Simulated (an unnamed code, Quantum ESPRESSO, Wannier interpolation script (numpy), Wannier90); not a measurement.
# Do two codes agree on the Hall response of BiSb?, part 2 of 2

Aim: run one cell of BiSb through two programs and see how far the Hall conductivities agree.

unnamed code, and Quantum ESPRESSO with Wannier90; PBE, plane waves, spinors with spin–orbit coupling; Wannier interpolation.

So far, spin Hall conductivity: step 4 (sums over the zone) 1108.

## (8) Wannier90

Level of this step: PBE plane-wave DFT on spinors with spin-orbit coupling, PseudoDojo norm-conserving fully relativistic potentials; Wannier functions (Wannier90).

The subspace is chosen for smoothness across the zone with the frozen states kept; with no localisation steps the functions are the projections of the trial orbitals on that subspace.

w.win reads:

```
num_wann = 16
num_bands = 26
exclude_bands = 1-20
dis_win_max = 16.26
dis_froz_max = 10.56
dis_num_iter = 100
dis_conv_tol = 1e-7
dis_mix_ratio = 0.8
num_iter = 0
conv_tol = 1e-6
conv_window = 4
num_print_cycles = 50
guiding_centres = true
spinors = true
spn_formatted = true
write_u_matrices = true
begin projections
f=0.768031,0.768031,0.768031:s;p
f=0.231967,0.231967,0.231967:s;p
end projections
begin unit_cell_cart
ang
 2.22629564 1.28535239 3.97514957
 -2.22629564 1.28535239 3.97514957
 0.00000000 -2.57070477 3.97514957
end unit_cell_cart
begin atoms_frac
Sb 0.76803116 0.76803116 0.76803116
Bi 0.23196749 0.23196749 0.23196749
end atoms_frac
mp_grid = 4 4 4
begin kpoints
 0.0000000000 0.0000000000 0.0000000000
 0.0000000000 0.0000000000 0.2500000000
 0.0000000000 0.0000000000 0.5000000000
 ... (the rest of the uniform mesh)
end kpoints
```

The run is started by

```
$ OMP_NUM_THREADS=1 mpirun -n 2 wannier90.x w > wannier90.out
```

The log of the run:

```text
[excerpt: banners, tables of k-points and intermediate centres left out]
                                    SYSTEM
                                    ------
                              Lattice Vectors (Ang)
                    a_1     2.226296   1.285352   3.975150
                    a_2    -2.226296   1.285352   3.975150
                    a_3     0.000000  -2.570705   3.975150
                   Unit Cell Volume:      68.25112  (Ang^3)
                        Reciprocal-Space Vectors (Ang^-1)
                    b_1     1.411130   0.814716   0.526872
[...]
 All done: wannier90 exiting
```

Numbers from this step:

- gauge-invariant spread: 27.27 Å²
- diagonal spread: 0.05401 Å²
- off-diagonal spread: 11.83 Å²
- total spread: 39.16 Å²

Interpolated by postw90 (geninterp) along a path through the zone, the model misses the run's bands near the Fermi energy by 19 meV r.m.s. (83 meV at most).

## (9) Interpolation on dense meshes

The same sums are made on Wannier90's model.

A script takes Wannier90's subspace and gauge as they are, with no iterations of its own, and reads the exact spin matrices. Pairs of states closer than 0.02 eV are damped in the spin and orbital sums (the key broadening serves the optics alone). Meshes are rounded to multiples of the Wannier mesh, and the results are averaged over the point group, which imposes its zeros and equalities. 

berry.in reads:

```
seed = w
model = wannier90
reduce_mesh = true
fermi_energy = 9.41432
temperature = 300
threads = 2
electrons = 10
meshes = 28 28 28  56 56 56  84 84 84
outer_window = -3.31 16.26
frozen_window = -3.31 10.56
broadening = 0.2
plane = -0.5 -0.5 -0.0  1 0 0  0 1 0
plane_points = 61
node_window = 0.2
node_mesh = 14
```

The run is started by

```
$ python berry.py berry.in
```

The log of the run:

```text
Wannier interpolation of Berry-phase quantities

 bands 26, functions 16, k-points 64 (4 4 4), neighbours 8
 states in the outer window: 16 to 24; frozen: 10 to 14
 subspace: Omega_I = 27.2738 A^2 [...]; least singular value of the projections 5.69e-01; [...]; share on the trial orbitals 0.9919
 total spread 39.1594 A^2
   n      centre (A)                     spread (A^2)
   1    0.0000    0.0000    9.1688     1.5737
   2    0.0000    0.0000    9.1688     1.5737
   3    0.0000    0.0000    9.1679     2.6324
   4    0.0000    0.0000    9.1679     2.6324
   5    0.0000    0.0636    9.1124     2.6678
   6    0.0000    0.0636    9.1124     2.6678
[...]
sums are averaged over 12 operations of the point group (6 with time reversal)
 Fermi level of the model for 10 electrons at 300 K: 9.4173 eV (+3 meV from the typed one)
 model ready after 3 s

 anomalous Hall conductivity at the Fermi level (S/cm)
   mesh            T = 0: yz          zx          xy    |  T: yz          zx          xy       seconds   points summed
   28   28   28          0.0         0.0         0.0  |         0.0         0.0         0.0       6.4     21952
   56   56   56          0.0         0.0         0.0  |         0.0         0.0         0.0       5.3     18432
   84   84   84          0.0         0.0         0.0  |         0.0         0.0         0.0      16.3     57024
 mesh 28 28 28: spin Hall z:xy x:yz y:zx    1097.2     718.8     653.1; orbital    -337.0    -100.7     -74.7; Nernst   0.000   0.000   0.000
 mesh 56 56 56: spin Hall z:xy x:yz y:zx    1115.5     689.3     559.6; orbital    -325.2    -109.6    -111.6; Nernst   0.000   0.000   0.000
 mesh 84 84 84: spin Hall z:xy x:yz y:zx    1115.0     703.8     578.9; orbital    -327.3    -128.9    -103.0; Nernst   0.000   0.000   0.000
 largest part removed by the averaging on the shifted mesh 28 28 28 (noise of model and mesh): ahc 67, shc 52, ohc 17

 at the Fermi level, T = 300 K: states below 10.000, density of states 0.179 /eV a cell
[...]
plasma energies xx yy zz (eV):    1.224    1.224    1.157
[...]
spin Hall conductivity ((hbar/e) S/cm); rows current, columns field
   x       -59.1        0.0        0.0
             0.0       59.1      703.8
             0.0     -578.9        0.0
   y         0.0       59.1     -703.8
            59.1        0.0        0.0
           578.9        0.0        0.0
   z         0.0     1115.0        0.0
         -1115.0        0.0        0.0
             0.0        0.0        0.0
 orbital (atom-centred) Hall conductivity ((hbar/e) S/cm); rows current, columns field
   x        -7.0        0.0        0.0
             0.0        7.0     -128.9
             0.0      103.0        0.0
   y         0.0        7.0      128.9
             7.0        0.0        0.0
          -103.0        0.0        0.0
   z         0.0     -327.3        0.0
           327.3        0.0        0.0
             0.0        0.0        0.0
 Berry curvature dipole D_ab:   0.0000  -0.2474   0.0000   0.2474   0.0000   0.0000   0.0000   0.0000   0.0000

[...]
curvature map on 61 x 61 points: largest |Omega| x y z (A^2)       39.8       19.2       14.3

 touching points of neighbouring bands within 0.2 eV: 18 found (1 s; the search isn't exhaustive)
    k (fractional)              lower band  E-EF (eV)  Chern number
  -0.2756  -0.3521  -0.2756        9      -0.170 line or unresolved
  -0.3521  -0.2756  -0.2756        9      -0.170 line or unresolved
  -0.2756  -0.2756  -0.3521        9      -0.170 line or unresolved
   0.3953   0.2884   0.2884        9      -0.093 line or unresolved
   0.2884   0.3953   0.2884        9      -0.093 line or unresolved
   0.2884   0.2884   0.3953        9      -0.093 line or unresolved
  -0.4080  -0.2019  -0.2019        9      -0.091 line or unresolved
  -0.2019  -0.2019  -0.4080        9      -0.091 line or unresolved
  -0.2019  -0.4080  -0.2019        9      -0.091 line or unresolved
   0.0833   0.4312   0.0833       11       0.150 line or unresolved
   0.4312   0.0833   0.0833       11       0.150 line or unresolved
   0.0833   0.0833   0.4312       11       0.150 line or unresolved
  -0.0597  -0.0597  -0.4339       11       0.072 line or unresolved
  -0.4339  -0.0597  -0.0597       11       0.072 line or unresolved
  -0.0597  -0.4339  -0.0597       11       0.072 line or unresolved
   0.4931   0.0127   0.0127       11      -0.032 line or unresolved
   0.0127   0.0127   0.4931       11      -0.032 line or unresolved
   0.0127   0.4931   0.0127       11      -0.032 line or unresolved

 done after 33 s
```

Elapsed: 33 s, on 2 threads; peak memory 0.13 GiB; 64 s of CPU time.

The model follows the run's bands within 1.15 eV of the Fermi energy to 19 meV r.m.s. and 83 meV at worst, inside the 50 and 400 meV that were set as limits.

On the meshes from coarse to fine the spin Hall component z:xy at 300 K reads 1097, 1116 and 1115 (hbar/e) S/cm. The last step changes it by under 1 %, so at the Fermi energy the sum has settled for this model.

## (10) The two chains compared

Potentials: PAW in the unnamed code, norm-conserving in Quantum ESPRESSO. Cutoffs 420 and 925.2 eV, self-consistent meshes 6×6×6 and 6×6×6, smearing 0.05 and 0.136 eV.

```
                                              quantity  unnamed  Quantum ESPRESSO
                spin Hall conductivity ((hbar/e) S/cm)     1108              1115
miss along the path near the Fermi energy, r.m.s. (eV)  0.02064            0.0187
```

The runs together, line z:xy. The spin Hall conductivity, z:xy by shift of the Fermi energy, zero at the neutral filling; values in (hbar/e) S/cm:

```
shift of the Fermi energy (eV)  unnamed  Quantum ESPRESSO
                         -1.50     407               418
                         -1.35     435               472
                         -1.20     616               648
                         -1.05     906               904
                         -0.95     999              1009
                         -0.80    1015              1021
                         -0.65     869               874
                         -0.50     772               776
                         -0.35     732               738
                         -0.20     796               871
                         -0.05    1180              1187
                          0.00    1108              1115
                          0.05    1040              1048
                          0.20    1001               996
                          0.35     809               787
                          0.50     618               593
                          0.65     543               557
                          0.80     379               395
                          0.95     193               257
                          1.05     184               327
                          1.20     245               327
                          1.35     165               205
                          1.50     107              95.5
```

## (11) Size in conductance quanta

The volume an atom is 34.13 Å³, and its cube root, d = 3.24 Å, serves as a length scale. One conductance quantum over that length gives (e²/h)/d = 3.874×10⁻⁵ S / 3.24×10⁻⁸ cm = 1196 S/cm. The computed 1115 (ħ/e) × S/cm is 0.93 of that. For a sample with a resistivity of 50 μΩ cm (σ = 2×10⁴ S/cm, a value assumed for the example) the spin Hall angle, θ = (2e/ħ) σ_s/σ, would be 2 × 1115/20000 = 11 %; authors who leave out the factor 2 quote half of that.

## (12) What came out

```
spin Hall conductivity, unnamed          : 1108 (hbar/e) S/cm
spin Hall conductivity, Quantum ESPRESSO : 1115 (hbar/e) S/cm
```

What this shows: The spin Hall conductivities, 1108 and 1115, differ by 0.63 % of the larger. Over the scan the two curves (z:xy) lie furthest apart at a shift of 1.05 eV (184 against 327), which is 12 % of the larger curve's peak. Both models are summed by one script on like meshes, so this tests the states and the Wannier functions, not the sum. The spin operators differ too: projected for the unnamed code, exact for Quantum ESPRESSO. The orbital Hall values in the logs, -282 and -327, use the same shells but different trial orbitals. Only the intrinsic part is computed; wherever there are carriers, scattering adds side-jump and skew parts of either sign. The cell comes from a database of computed structures and need not be a phase that has been made.

[Logs and program files are shortened in this print: banners, set-up blocks, solver, clock and traceback lines can be left out without a mark of their own.]

[Logs are printed without paths, hosts, clocks, repeated set-up lines and the standing remarks that a program may print on its own settings, such as how far it seeks lower states.]

[Hosts, paths, dates, database ids (printed as entryN), source tags and the programs' standing remarks are cut or masked in the printed files.]

[Where a cell is said to come from a database of computed structures, the database is the Materials Project.]

[Lattice constants of own cells that a recipe calls measured were typed without a cited source.]

[This study's Quantum ESPRESSO runs used version 7.5.]
